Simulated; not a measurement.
# Quasiparticle gap of As2O3 (layers cut from the bulk crystal)

Wanted: the fundamental gap of As2O3 (layers cut from the bulk crystal) with a many-body correction, and what it costs.

Program: an electronic-structure code. Level of theory: PBE, then G0W0 on it, plane waves, PAW. Results are calculated unless marked as measured.

## Step 1: The structure

The cell holds 10 atoms: 4 As and 6 O. Cell: a = 8.198 Å, b = 4.633 Å, c = 27.500 Å, α = 90.0°, β = 90.0°, γ = 90.0°. It derives from As2O3. Vacuum lies along c.

The structure was relaxed with PBE-D3(BJ). The runs that relaxed it are not among those shown. The Coulomb interaction is cut off across the vacuum.

## Step 2: The PBE band structure

The cheap functional maps the bands first; the places of the edges decide which points the dearer methods must see.

This step: DFT, PBE, plane waves, PAW; PAW set soft_1.

Input file input.yaml:

```yaml
crystal:
  lattice:
    - [8.1980609223, 0.0, 0.0]
    - [0.0, 4.6331609726, 0.0]
    - [0.0, 0.0, 27.5]
  atoms:
    - { symbol: As, position: [0.9488585396, 0.2116718492, 0.4605879414] }
    - { symbol: O, position: [0.1648331366, 0.1516713981, 0.4609818847] }
    - { symbol: O, position: [0.876744529, 0.8542996462, 0.4772318831] }
    - { symbol: As, position: [0.5269211592, 0.6654450571, 0.4830646558] }
    - { symbol: O, position: [0.4713715781, 0.0441320493, 0.4865871534] }
    - { symbol: O, position: [0.3421022779, 0.5441320493, 0.5134128466] }
    - { symbol: As, position: [0.2865526968, 0.1654450571, 0.5169353442] }
    - { symbol: O, position: [0.936729327, 0.3542996462, 0.5227681169] }
    - { symbol: O, position: [0.6486407194, 0.6516713981, 0.5390181153] }
    - { symbol: As, position: [0.8646153164, 0.7116718492, 0.5394120586] }
  periodic: [true, true, false]
kpoints:
  mp_grid: { grid: [2, 4, 1] }
  band_path:
    path: [[0, 0, 0], [0.5, 0, 0], [0.5, 0.5, 0], [0, 0.5, 0], [0, 0, 0]]
    npoints: 10
hamiltonian:
  xc: pbe
  pseudopotentials: { kind: paw, paw: { folder: soft_1 } }
scf:
  occupations: { method: fermi_dirac, width: 0.02 }
  n_extra_bands: 7
output:
  eigenvalues: true
  write_density: true
  write_potential: true
  elf: true
  volumetric_format: npy
```

Run with:

```bash
> dft run input.yaml --threads 8 --pin off --max-ram 17510MiB --backend cpu --events-out ev --progress --plain --runs-dir out
```

Numbers of over 12 decimals in the logs are rounded to 6 here.

The program printed:

```text
scf.n_extra_bands = 7 over 48 filled bands (N_el = 96.0): the run solves 55 bands
Engine: dft, aarch64-unknown-linux-gnu
Pseudopotentials: kind: paw
Pseudopotential: As, paw, valence charge 15, recommended cutoff 420 eV (normal), soft_1/As.paw
Pseudopotential: O, paw, valence charge 6, recommended cutoff 420 eV (normal), soft_1/O.paw
Functional definition: PBE
  parameter kappa = 0.804
  parameter beta = 0.066725
  exchange = pbe_x(kappa = kappa, mu = beta*pi^2/3)
  correlation = pbe_c(beta = beta)
Crystal: 10 atoms, lattice volume = 1044.531 Å³
Basis set: ecut = 420 eV, 20439 PW (Γ)
Bands: 55, of which v1, the nominal top of the filled ones, is band 48 counted from 1 (47 counted from 0)
Symmetry: 2 space group operations
Space group: P21 (ITA 4), of the structure as read, at distance tolerance 1.0e-4 Å
k-points: 6 of 8 (time reversal used)
Non-local potential: As, projectors of the file, l = 0: 2, l = 1: 2, l = 2: 3, l = 3: 1
Non-local potential: O, projectors of the file, l = 0: 2, l = 1: 2, l = 2: 1
PAW form: soft (Blöchl's): semilocal exchange-correlation on the pseudo side does not see the compensation charge
PAW one-centre angular grid: As, 590 points (default); XC on 64 Gauss nodes
PAW one-centre angular grid: O, 110 points (default); XC on 64 Gauss nodes
Initial density: superposition of atomic densities (neutral atoms: chi_scale 0, normalization atom)
Initial wavefunctions: pseudopotential atomic-orbital guess
Functional: x = pbe(κ = 0.804, μ = 0.219515), c = pbe(β = 0.066725)
SCF iter   1: F=—  HF=-22835.693849 eV  |F-HF|=—  |Δ(HF+E_count)|=         —  Δρ=5.79e-2  dr2=3.52e1  ethr=3.10e-3  ⟨swp⟩=9.3  Hψ=1368  notcnv=0
preconditioner: auto → Resta (q_TF=auto, 1.833 Å⁻¹)  ε∞=1.5  [insulator: Δε(μ)=5.175 eV  Ē_g=10.329 eV  σ=0.020 eV  W_gap=1.00  n_scr=122 (ndim 8)  ℏωp=7.6 eV  f_vac=0.803  D(μ)=0.00/eV (n_scr^D=0)  ε∞_Penn≈1.5  vacuum switching on, ρ_ref=7.7e-3 e/Å³]
SCF iter   2: F=—  HF=-22828.518536 eV  |F-HF|=—  |Δ(HF+E_count)|=    7.18e0  Δρ=3.79e-2  dr2=9.20e0  ethr=3.10e-3  ⟨swp⟩=4.2  Hψ=770  notcnv=0  defer=8
SCF iter   3: F=—  HF=-22826.371230 eV  |F-HF|=—  |Δ(HF+E_count)|=    2.15e0  Δρ=9.14e-3  dr2=4.97e-1  ethr=3.10e-3  ⟨swp⟩=3.8  Hψ=647  notcnv=0  defer=8
SCF iter   4: F=—  HF=-22826.336189 eV  |F-HF|=—  |Δ(HF+E_count)|=   3.50e-2  Δρ=4.21e-3  dr2=1.84e-1  ethr=5.18e-4  ⟨swp⟩=4.0  Hψ=636  notcnv=0  defer=8
SCF iter   5: F=—  HF=-22826.302119 eV  |F-HF|=—  |Δ(HF+E_count)|=   3.41e-2  Δρ=1.49e-3  dr2=2.15e-2  ethr=1.92e-4  ⟨swp⟩=3.0  Hψ=560  notcnv=0  defer=8
SCF iter   6: F=—  HF=-22826.297655 eV  |F-HF|=—  |Δ(HF+E_count)|=   4.46e-3  Δρ=3.44e-4  dr2=6.99e-4  ethr=2.24e-5  ⟨swp⟩=2.7  Hψ=525  notcnv=0  defer=8
SCF iter   7: F=—  HF=-22826.298001 eV  |F-HF|=—  |Δ(HF+E_count)|=   3.46e-4  Δρ=2.91e-4  dr2=7.78e-4  ethr=7.28e-7  ⟨swp⟩=3.0  Hψ=641  notcnv=0  defer=8
SCF iter   8: F=—  HF=-22826.297873 eV  |F-HF|=—  |Δ(HF+E_count)|=   1.28e-4  Δρ=5.25e-5  dr2=2.88e-5  ethr=7.28e-7  ⟨swp⟩=2.0  Hψ=461  notcnv=0  defer=8
SCF iter   9: F=—  HF=-22826.297984 eV  |F-HF|=—  |Δ(HF+E_count)|=   1.11e-4  Δρ=1.52e-5  dr2=1.81e-6  ethr=3.00e-8  ⟨swp⟩=2.7  Hψ=532  notcnv=0  defer=8
SCF iter  10: F=-22826.297984 eV  HF=-22826.297984 eV  |F-HF|=2.59e-8  |Δ(HF+E_count)|=   3.74e-7  Δρ=2.41e-6  dr2=5.23e-8  ethr=1.04e-10  ⟨swp⟩=15.0  Hψ=1683  notcnv=0
SCF 1 converged in 10 iterations: F = -22826.297984 eV  dr2 = 5.23e-8
  greatest PAW one-centre occupation: 1.000 electrons in one spin orbital (limit 2), on the As atom at site 9 (counted from 0), in its partial waves of l = 2
NSCF: frozen V_eff on 41 k-points
WARN: The output density's exchange-correlation potential varies sharply where the density is thin. Do not read a vacuum level from v_tot or v_xc, or from such a field of the output density. On a cell that repeats whose density bears no net charge and no dipole along the vacuum's axis use v_es (v_loc + v_h of the components); under efield.dipole_correction with no amplitude use v_es + v_field, which holds any externa [...]
SCF converged after 10 iterations
Free energy (F): -22826.297984 eV
Harris-Foulkes:  -22826.297984 eV  (|F-HF|=2.59e-8)
Internal energy: -22826.297984 eV  (E = F + TS)
E sigma→0 (E₀):  -22826.297984 eV
Fermi energy:    -4.205467 eV
--- Per-component energies (eV) ---
  E_band       = -2406.719345
  E_kinetic    = 1391.647254
  E_local      = -140120.350445  (includes V_loc(G=0)·N_el)
  E_nonlocal   = -1250.023846
  E_hartree    = 69561.319580
  E_xc         = -705.292028
  E_vxc        = -834.951715  (∫ρ·V_xc dr)
  E_paw        = -9033.891799  (= ΣΔE_a)
  E_vpaw       = -715.718127  (= ΣTr[D̂ρ^β])
  E_aug_tail   = 0.004536  (compensation charges beyond the density's cutoff)
  E_ewald      = 57330.288763
  E_smearing   = -0.000000  (= −TS)
  E_closure    = -0.000000  (closes the sum)
  Σ components = -22826.297984   (vs F -22826.297984, Δ=0.00e0)
--- Band table (eV; the first three rows and the last of 6) ---
  k-point 0: bands = [... 44 lower, -7.4166, -7.0291, -6.8967, -6.1892, -2.1111, -1.8089 (-1.8089°), -1.6236 (-1.6236°), -1.1084 (-1.1084°), ... 3 higher]
  k-point 1: bands = [... 44 lower, -7.3643, -7.2366, -6.9513, -6.4594, -1.8741, -1.8707, -1.5879, -1.2889 (-1.2889°), ... 3 higher]
  k-point 2: bands = [... 44 lower, -7.4927, -7.4927, -6.7849, -6.7849, -1.7918, -1.7918, -1.5530, -1.5530, ... 3 higher]
  k-point 5: bands = [... 44 lower, -7.3173, -7.3173, -6.7871, -6.7871, -1.9957, -1.9957, -1.6361, -1.6361, ... 3 higher]
  ° read free of the cell's end (the report's vacuum.weakly_bound_levels)
```

Wall time 25 s (8 threads of Arm Neoverse V1, shared host); peak memory 3.4 GiB; 3.3 min of CPU time.

Numbers from this step:

- filled bands: 48
- gap: 3.971 eV
- valence top at: Γ
- conduction bottom at: X
- least direct gap: 4.027 eV
- cell height: 27.5 Å
- thickness between outer atoms: 2.168 Å
- ionisation potential (top face): 6.189 eV
- electron affinity (top face): 2.218 eV

The gap is indirect, with the least direct gap 0.06 eV higher.

Electronic bands along the path, in eV, zero at the top of the highest nominally filled band:

| point | band 45 | band 46 | band 47 | band 48 | band 49 | band 50 | band 51 | band 52 |
| --- | --- | --- | --- | --- | --- | --- | --- | --- |
| Γ | -1.23 | -0.84 | -0.71 | 0.00 | 4.08 | 4.38 | 4.57 | 5.08 |
| halfway | -1.21 | -1.02 | -0.58 | -0.03 | 4.02 | 4.14 | 4.80 | 4.98 |
| X | -1.30 | -1.14 | -0.50 | -0.06 | 3.97 | 4.00 | 4.90 | 4.92 |
| halfway | -1.13 | -1.06 | -0.68 | -0.32 | 4.13 | 4.19 | 4.35 | 4.89 |
| S | -1.13 | -1.13 | -0.60 | -0.60 | 4.19 | 4.19 | 4.55 | 4.55 |
| halfway | -1.21 | -1.21 | -0.59 | -0.59 | 4.30 | 4.30 | 4.58 | 4.58 |
| Y | -1.30 | -1.30 | -0.60 | -0.60 | 4.40 | 4.40 | 4.64 | 4.64 |
| halfway | -1.18 | -1.05 | -0.76 | -0.27 | 4.32 | 4.32 | 4.60 | 4.90 |
| Γ | -1.23 | -0.84 | -0.71 | 0.00 | 4.08 | 4.38 | 4.57 | 5.08 |

Valence density in the ca plane at fractional y = 0.152, with atoms of O and As within 0.2 Å of it. It is the smooth field of the valence electrons, not physical close to the nuclei.

Values in e/Å³, 12 rows by 16 columns, each cell a mean:
```
 0  0  0  0  0  0  0  2  9  0  0  0  0  0  0  0
 0  0  0  0  0  0  0  1  1  0  0  0  0  0  0  0
 0  0  0  0  0  0  0  0  0  0  0  0  0  0  0  0
 0  0  0  0  0  0  0  0  0  0  0  0  0  0  0  0
 0  0  0  0  0  0  0  0  0  0  0  0  0  0  0  0
 0  0  0  0  0  0  0  0  1  1  0  0  0  0  0  0
 0  0  0  0  0  0  0  0  1  1  0  0  0  0  0  0
 0  0  0  0  0  0  0  0  0  3  1  0  0  0  0  0
 0  0  0  0  0  0  0  0  1 15  3  0  0  0  0  0
 0  0  0  0  0  0  0  1  4  2  1  0  0  0  0  0
 0  0  0  0  0  0  0  1  3  0  0  0  0  0  0  0
 0  0  0  0  0  0  0  1  1  0  0  0  0  0  0  0
```
Columns run along c (16.0 Å, from fractional 0.17 to 0.75 of the cell), rows up along a (8.2 Å). Atoms in or near the plane, at fractional coordinates: O at (0.46, 0.16), As at (0.52, 0.29).

Electrostatic potential energy in the ca plane at fractional y = 0.152, with atoms of O and As within 0.2 Å of it. With pseudopotentials it is smooth inside the atoms' cores, unlike the true potential.

Values in eV, 12 rows by 16 columns, each cell a mean:
```
  0   0   0   0   0   0  -2 -14  -9  -9  -1   0   0   0   0   0
  0   0   0   0   0   0  -1 -12 -17  -4   0   0   0   0   0   0
  0   0   0   0   0   0  -1  -3  -4  -1   0   0   0   0   0   0
  0   0   0   0   0   0   0  -1  -1   0   0   0   0   0   0   0
  0   0   0   0   0   0   0   0   0   0   0   0   0   0   0   0
  0   0   0   0   0   0   0   0  -6  -5   0   0   0   0   0   0
  0   0   0   0   0   0   0   1 -12 -13  -3  -1   0   0   0   0
  0   0   0   0   0   0   0   0  -6 -17 -14  -1   0   0   0   0
  0   0   0   0   0   0   1   0 -12  -6 -12  -1   0   0   0   0
  0   0   0   0   0   0   0  -9 -22 -17 -11  -1   0   0   0   0
  0   0   0   0   0   0   0 -10 -19  -5  -2   0   0   0   0   0
  0   0   0   0   0   0  -1 -14 -19  -5   0   0   0   0   0   0
```
Columns run along c (16.0 Å, from fractional 0.17 to 0.75 of the cell; values clipped at the 3rd and 97th percentile), rows up along a (8.2 Å). Atoms in or near the plane, at fractional coordinates: O at (0.46, 0.16), As at (0.52, 0.29).

## Step 3: G0W0 on the 2×4×1 mesh

G0W0 replaces the xc potential by the self-energy, built once from these orbitals. Only a window of levels is corrected, while the sums run over the empty bands that the input names. This step takes PAW set soft_1 files.

This step: G0W0 on PBE, plane waves, PAW; PAW set soft_1.

Changes to input.yaml since step 2:

```diff
@@ -19,5 +19,2 @@
   mp_grid: { grid: [2, 4, 1] }
-  band_path:
-    path: [[0, 0, 0], [0.5, 0, 0], [0.5, 0.5, 0], [0, 0.5, 0], [0, 0, 0]]
-    npoints: 10
 hamiltonian:
@@ -26,9 +23,9 @@
 scf:
-  occupations: { method: fermi_dirac, width: 0.02 }
-  n_extra_bands: 7
-output:
-  eigenvalues: true
-  write_density: true
-  write_potential: true
-  elf: true
-  volumetric_format: npy
+  occupations: { method: fixed }
+  convergence: { dr2_threshold: 1.0e-10 }
+gw:
+  n_empty_bands: 838
+  ecut_chi: 50.0
+  qp_bands: [v3, c3]
+  qp_kpoints: band_edges
+  screening: { model: contour_deformation }
```

The program printed:

```text
[...]
Crystal: 10 atoms, lattice volume = 1044.531 Å³
Basis set: ecut = 420 eV, 20439 PW (Γ)
Bands: 58, of which v1, the nominal top of the filled ones, is band 48 counted from 1 (47 counted from 0)
Symmetry: 2 space group operations
[...]
k-points: 6 of 8 (time reversal used)
[...]
SCF iter   1: F=—  HF=-22835.692923 eV  |F-HF|=—  |Δ(HF+E_count)|=         —  Δρ=5.79e-2  dr2=3.52e1  ethr=3.10e-3  ⟨swp⟩=6.0  Hψ=1233  notcnv=0  defer=39
[...]
SCF iter  13: F=-22826.297984 eV  HF=-22826.297984 eV  |F-HF|=2.44e-10  |Δ(HF+E_count)|=  6.91e-11  Δρ=5.81e-8  dr2=3.80e-11  ethr=1.00e-12  ⟨swp⟩=16.5  Hψ=1965  notcnv=0
SCF 1 converged in 13 iterations: F = -22826.297984 eV  dr2 = 3.80e-11
[...]
NSCF: frozen V_eff on 6 k-points
G₀W₀ screening: q 1/6
[... further progress lines ...]
SCF converged after 13 iterations
Free energy (F): -22826.297984 eV
[...]
Internal energy: -22826.297984 eV  (E = F + TS)
E sigma→0 (E₀):  -22826.297984 eV
Fermi energy:    -6.189344 eV
[...]
--- Band table (eV; the first three rows and the last of 6) ---
  k-point 0: bands = [... 44 lower, -7.4168, -7.0293, -6.8969, -6.1893, -2.1112, -1.8090 (-1.8090°), -1.6238 (-1.6238°), -1.1085 (-1.1084°), ... 6 higher]
  k-point 1: bands = [... 44 lower, -7.3645, -7.2368, -6.9515, -6.4595, -1.8742, -1.8708, -1.5880, -1.2890 (-1.2890°), ... 6 higher]
  k-point 2: bands = [... 44 lower, -7.4929, -7.4929, -6.7851, -6.7851, -1.7919, -1.7919, -1.5531, -1.5531, ... 6 higher]
  k-point 5: bands = [... 44 lower, -7.3175, -7.3175, -6.7872, -6.7872, -1.9958, -1.9958, -1.6362, -1.6362, ... 6 higher]
  ° read free of the cell's end (the report's vacuum.weakly_bound_levels)
--- G₀W₀: contour deformation, 5 samples at zero and on the imaginary axis and 1 off it, 8 q-points, 838 empty bands' worth ---
  eigenvalues of the whole cell's RPA ε∞ on this k-mesh (on a slab, of 1 + 4πα/V) = 1.1098, 1.4420, 1.4437; static W/v taken at q = 0 is 0.793442
  gw.qp_kpoints: band_edges: 6 of 6 stored k-points solved, in 1 pass; an edge of the gap read off the rows below is read off those points alone
    ik  band        ε_KS         Σx   Σc(E_QP)       V_xc       Z   E_QP_lin       E_QP  E_QP is
     0    46     -7.0293   -24.6012     3.9285   -19.5632  0.7656    -8.1612    -8.1388  root
     0    47     -6.8969   -22.1519     2.7628   -18.3186  0.7844    -7.9853    -7.9673  root
     0    48     -6.1893   -22.4462     2.6892   -18.7552  0.7870    -7.2054    -7.1910  root
     0    49     -2.1112    -8.5917    -2.6926   -12.9038  0.8272    -0.4540    -0.4917  root
     0    50     -1.8090    -8.9697    -2.9126   -13.5243  0.8243    -0.1271    -0.1670  root
     0    51     -1.6238    -9.4903    -3.1678   -14.3980  0.8158     0.1637     0.1161  root
     1    46     -7.2368   -22.5831     3.1503   -18.2982  0.7767    -8.3938    -8.3713  root
     1    47     -6.9515   -23.1797     3.2799   -18.8079  0.7759    -8.0636    -8.0433  root
     1    48     -6.4595   -22.3541     2.7573   -18.5567  0.7847    -7.5161    -7.4996  root
     1    49     -1.8742    -8.7467    -2.6732   -13.0327  0.8248    -0.2227    -0.2615  root
     1    50     -1.8708    -9.6831    -2.9311   -14.2862  0.8212    -0.1585    -0.1988  root
     1    51     -1.5880    -8.9584    -3.0462   -13.6707  0.8210     0.1210     0.0780  root
     2    46     -7.4929   -25.2092     4.3349   -19.7232  0.7574    -8.6703    -8.6439  root
     2    47     -6.7851   -22.6387     3.0070   -18.5477  0.7798    -7.8883    -7.8690  root
     2    48     -6.7851   -22.6387     3.0070   -18.5477  0.7798    -7.8883    -7.8690  root
     2    49     -1.7919    -9.7051    -2.8306   -14.1784  0.8195    -0.1094    -0.1492  root
     2    50     -1.7919    -9.7051    -2.8306   -14.1784  0.8195    -0.1094    -0.1492  root
     2    51     -1.5531    -9.1090    -2.7820   -13.5021  0.8191     0.0983     0.0581  root
     3    46     -7.3316   -26.1795     4.7210   -20.3152  0.7518    -8.5015    -8.4749  root
     3    47     -6.6888   -21.6316     2.5232   -18.0429  0.7888    -7.7713    -7.7543  root
     3    48     -6.2456   -22.5618     2.7149   -18.8466  0.7859    -7.2605    -7.2459  root
     3    49     -2.2184    -8.8025    -2.7787   -13.2303  0.8251    -0.5306    -0.5694  root
     3    50     -2.1909    -8.7236    -2.9201   -13.2335  0.8266    -0.5661    -0.6011  root
     3    51     -1.2852    -9.5670    -2.9674   -14.2392  0.8131     0.4669     0.4195  root
     4    46     -7.2533   -25.4541     4.3296   -20.0025  0.7589    -8.3995    -8.3753  root
     4    47     -6.8666   -21.9337     2.7794   -18.0493  0.7838    -7.9912    -7.9715  root
     4    48     -6.5111   -22.5029     2.8277   -18.6299  0.7832    -7.5733    -7.5564  root
     4    49     -2.0561    -8.7495    -2.8706   -13.1798  0.8257    -0.4623    -0.4964  root
     4    50     -1.9988    -9.0228    -2.7937   -13.4264  0.8216    -0.3513    -0.3889  root
     4    51     -1.8373    -8.9886    -2.9604   -13.5917  0.8241    -0.1551    -0.1946  root
     5    46     -7.3175   -24.9350     4.1454   -19.6518  0.7606    -8.4801    -8.4552  root
     5    47     -6.7872   -22.8187     3.0999   -18.6278  0.7790    -7.8978    -7.8781  root
     5    48     -6.7872   -22.8187     3.0999   -18.6278  0.7790    -7.8978    -7.8781  root
     5    49     -1.9958    -9.1613    -2.8609   -13.5896  0.8236    -0.3940    -0.4283  root
     5    50     -1.9958    -9.1613    -2.8609   -13.5896  0.8236    -0.3940    -0.4283  root
     5    51     -1.6362    -9.4644    -2.7940   -13.9080  0.8192     0.0555     0.0135  root
```

Elapsed: 13 min, on 8 threads; peak memory 11 GiB; 1.5 h of CPU time.

Numbers from this step:

```yaml
bands_summed: 886
plane_waves_in_the_screening_matrix: 867
q_points_in_the_mesh: 8
g0w0_gap_on_the_mesh: 6.590 eV
k_of_the_valence_top: 0, 0, 0
k_of_the_conduction_bottom: -0.5, 0, 0
starting_gap_on_the_mesh: 3.971 eV
z_at_the_valence_top: 0.7870
z_at_the_conduction_bottom: 0.8266
least_direct_g0w0_gap_on_the_computed_points: 6.645 eV
```

The gap on the mesh goes from 3.97 eV to 6.59 eV, a correction of +2.62 eV, though a band edge has moved to another state.

Limits: finite bands, cutoff and mesh; coarse mesh for a sheet; no spin-orbit coupling. v1 is the top filled band, c1 the lowest empty one. The levels before and after the correction (eV, zero at the valence-band top of each column):

|  | conduction bottom | valence top |
| --- | --- | --- |
| Kohn-Sham | 3.97 | 0.00 |
| G0W0 | 6.59 | 0.00 |

|  | level | occupation | energy (eV) |
| --- | --- | --- | --- |
| Kohn-Sham | Γ v3 | 2 | -0.840 |
| Kohn-Sham | Γ v2 | 2 | -0.708 |
| Kohn-Sham | Γ v1 | 2 | 0.000 |
| Kohn-Sham | Γ c1 | 0 | 4.078 |
| Kohn-Sham | Γ c2 | 0 | 4.380 |
| Kohn-Sham | Γ c3 | 0 | 4.566 |
| Kohn-Sham | (-0.5 0 0) v3 | 2 | -1.142 |
| Kohn-Sham | (-0.5 0 0) v2 | 2 | -0.499 |
| Kohn-Sham | (-0.5 0 0) v1 | 2 | -0.056 |
| Kohn-Sham | (-0.5 0 0) c1 | 0 | 3.971 |
| Kohn-Sham | (-0.5 0 0) c2 | 0 | 3.998 |
| Kohn-Sham | (-0.5 0 0) c3 | 0 | 4.904 |
| G0W0 | Γ v3 | 2 | -0.948 |
| G0W0 | Γ v2 | 2 | -0.776 |
| G0W0 | Γ v1 | 2 | 0.000 |
| G0W0 | Γ c1 | 0 | 6.699 |
| G0W0 | Γ c2 | 0 | 7.024 |
| G0W0 | Γ c3 | 0 | 7.307 |
| G0W0 | (-0.5 0 0) v3 | 2 | -1.284 |
| G0W0 | (-0.5 0 0) v2 | 2 | -0.563 |
| G0W0 | (-0.5 0 0) v1 | 2 | -0.055 |
| G0W0 | (-0.5 0 0) c1 | 0 | 6.622 |
| G0W0 | (-0.5 0 0) c2 | 0 | 6.590 |
| G0W0 | (-0.5 0 0) c3 | 0 | 7.611 |

The parts of the quasiparticle energy at the two band edges (eV; QP = start + Σx + Σc − Vxc):

| run | edge | start | Σx | Σc | Vxc | Z | QP |
| --- | --- | --- | --- | --- | --- | --- | --- |
| G0W0 | valence top | -6.19 | -22.45 | 2.69 | -18.76 | 0.79 | -7.19 |
| G0W0 | conduction bottom | -2.19 | -8.72 | -2.92 | -13.23 | 0.83 | -0.60 |

 Where G0W0 reorders the edges (G0W0), the two states listed lie further apart at the start than the starting gap.

[end of part 1 of 2]

[Paths, hosts, dates, memory and timing lines, banners, echoed tables and standing remarks are left out of the program output.]

[Logs are printed without paths, hosts, clocks, repeated set-up lines and the standing remarks that a program may print on its own settings, such as how far it seeks lower states.]

[Runs of the session that timed out or met a known fault of the program may be left out.]

[Cells called generated may have been cut or substituted from an entry of the Crystallography Open Database or the Materials Project.]

[Hosts, paths, dates, database ids (printed as entryN), source tags and the programs' standing remarks are cut or masked in the printed files.]
